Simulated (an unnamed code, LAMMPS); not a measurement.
**What do other settings change for glassy Na2MgSi3O8 (112 atoms)?**

Density of this cell: 2.59 g/cm³. The cell holds 112 atoms: 8 Mg, 16 Na, 64 O and 24 Si. Cell: a = 11.311 Å, b = 11.311 Å, c = 11.311 Å, α = 90.0°, β = 90.0°, γ = 90.0°. 112 atoms (8 Mg, 16 Na, 64 O, 24 Si) placed at random at 2.58 g/cm³, melted at 4500 K for 20 ps at fixed volume with the Morse and Coulomb pair potential with partial charges (Pedone, Malavasi, Menziani, Cormack and Segre, J. Phys. Chem. B 110, 11780 (2006)). Quenched from 4500 K to 300 K at 10 K/ps and fixed volume, held 20 ps at zero pressure.

Geometry: as in the input.

Reference run: Kohn-Sham DFT, PBE, PAW (set soft_2), plane waves (unnamed code), cutoff 420 eV, Γ point, fixed occupations.

```
r.m.s. force component                           : 1.407 eV/Å
pressure                                         : 5.275 GPa
gap (highest filled to lowest empty level) : 2.68 eV
SCF cycles                                       : 9
time                                             : 17 s on 8 threads of Arm Neoverse V2, shared host
```

Q: Estimate how much each variant changes the results, and its time and memory.
- k-mesh 2×2×2
- accuracy high
- norm-conserving potentials (1240 eV)
- functional r2SCAN (500 eV)
- functional RPBE
- dispersion D3(BJ)+ATM
- scf.eigensolver.kind = "davidson"

Differences are against the plane-wave reference (Kohn-Sham DFT, PBE, PAW (set soft_2), plane waves), whose r.m.s. force component is 1.41 eV/Å. Energies are set beside the reference only for runs with its functional, potentials and electron count. Times are for 8 threads of Arm Neoverse V2, shared host. The reference's time includes grids, which some other runs skip.

| run | Δ force, r.m.s. (meV/Å) | share of r.m.s. force (%) | Δ energy (meV/atom) | Δ pressure (GPa) | Δ gap (eV) | cycles | time | host memory (GiB) |
| --- | --- | --- | --- | --- | --- | --- | --- | --- |
| reference | - | - | - | - | - | 9 | 17 s | 2.1 |
| k-mesh 2×2×2 | 2.41 | 0.171 | -0.588 | 0.0045 | 0.0027 | 9 | 3 min | 12 |
| accuracy high | 0.015 | 0.0011 | 0 | 0 | 1.0e-4 | 12 | 19 s | 2.3 |
| norm-conserving potentials (1240 eV) | 12.3 | 0.875 | - | 0.063 | 0.0055 | 13 | 72 s | 7.8 |
| functional r2SCAN (500 eV) | 136 | 9.67 | - | -4.44 | 0.559 | 9 | 36 s | 4.6 |
| functional RPBE | 58.8 | 4.18 | - | 3.22 | 0.169 | 10 | 16 s | 2.1 |
| dispersion D3(BJ)+ATM | 5.63 | 0.4 | - | -1.95 | 0 | 9 | 16 s | 2.1 |
| scf.eigensolver.kind = "davidson" | 0.011 | 8.0e-4 | 0 | 1.0e-4 | 0 | 9 | 31 s | 2.3 |

Among the changes of functional, dispersion, potentials or spin set against this reference, functional r2SCAN (500 eV) moves the forces most, by 136 meV/Å r.m.s. (9.7 %). Among numerical settings the force difference runs from 0.011 meV/Å (scf.eigensolver.kind = "davidson") to 2.4 meV/Å (k-mesh 2×2×2). 

[Logs are printed without paths, hosts, clocks, repeated set-up lines and the standing remarks that a program may print on its own settings, such as how far it seeks lower states.]

[Hosts, paths, dates, database ids (printed as entryN), source tags and the programs' standing remarks are cut or masked in the printed files.]
